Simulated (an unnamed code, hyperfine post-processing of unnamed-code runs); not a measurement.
# A contact shift by hand: 7Li in Li3FePCO7

A spin-polarised calculation (DFT, r2SCAN, plane-wave PAW, default files (PAW set soft_2), collinear spin, scalar-relativistic; the unnamed code) with all Fe moments parallel (S = 2 each) puts a spin density ρ↑ − ρ↓ of -0.001871 e/Å³, counted along the moments, at one Li nucleus (3 Fe through links of 85 to 91° (3) and 109° (1)). Take g = 2, spin-only moments and Θ = 0 K (a pure Curie law); γ/2π of 7Li is 16.5483 MHz/T.

**Task.** Find the contact field, the hyperfine constant and the contact shift at 330 K and 400 K, supposing that the crystal is a paramagnet with these local moments at both.

1. A spin density ρ_s carries a moment density μB ρ_s, and the contact field is B_c = (2μ₀/3) μB ρ_s. For 1 e/Å³ that is 7.769 T, so B_c = -0.01454 T.

2. With H = A S·I summed over the ions, A = γB_c/(2πS) = 16.5483 × −0.01454 / 2 = -0.120 MHz.

3. In a field B0 the paramagnet reaches only a fraction of saturation, M/M_sat = g μB (S + 1) B0 / [3 k_B (T − Θ)]. At 330 K this is 4.0710e-03 per tesla, or 3.83 % at 9.4 T.

4. The shift is that fraction of B_c over B0, so B0 drops out: δ = -0.01454 × 4.0710e-03 × 10⁶ = -59 ppm at 330 K.

5. At 400 K it scales by (330 − Θ)/(400 − Θ) = 0.825, to -49 ppm.

6. The sign says that the spin at the nucleus is opposite to the Fe moments, as where spin polarisation outweighs delocalisation. Over this level and the 2 others of the session's ladder with the same moment and an open gap (any hybrids aside), the field runs from -0.0145 to -0.00456 T. Orbital and pseudocontact parts are not included.

Measured cost: 99 s on 8 threads of Intel Xeon Platinum 8488C (Sapphire Rapids), shared host (unnamed code, SCF and fields at the nuclei, r2SCAN, spin-polarised, Li3FePCO7, 26 atoms, k-mesh 5×4×3, cutoff 500 eV).

[Hosts, paths, dates, database ids (printed as entryN), source tags and the programs' standing remarks are cut or masked in the printed files.]
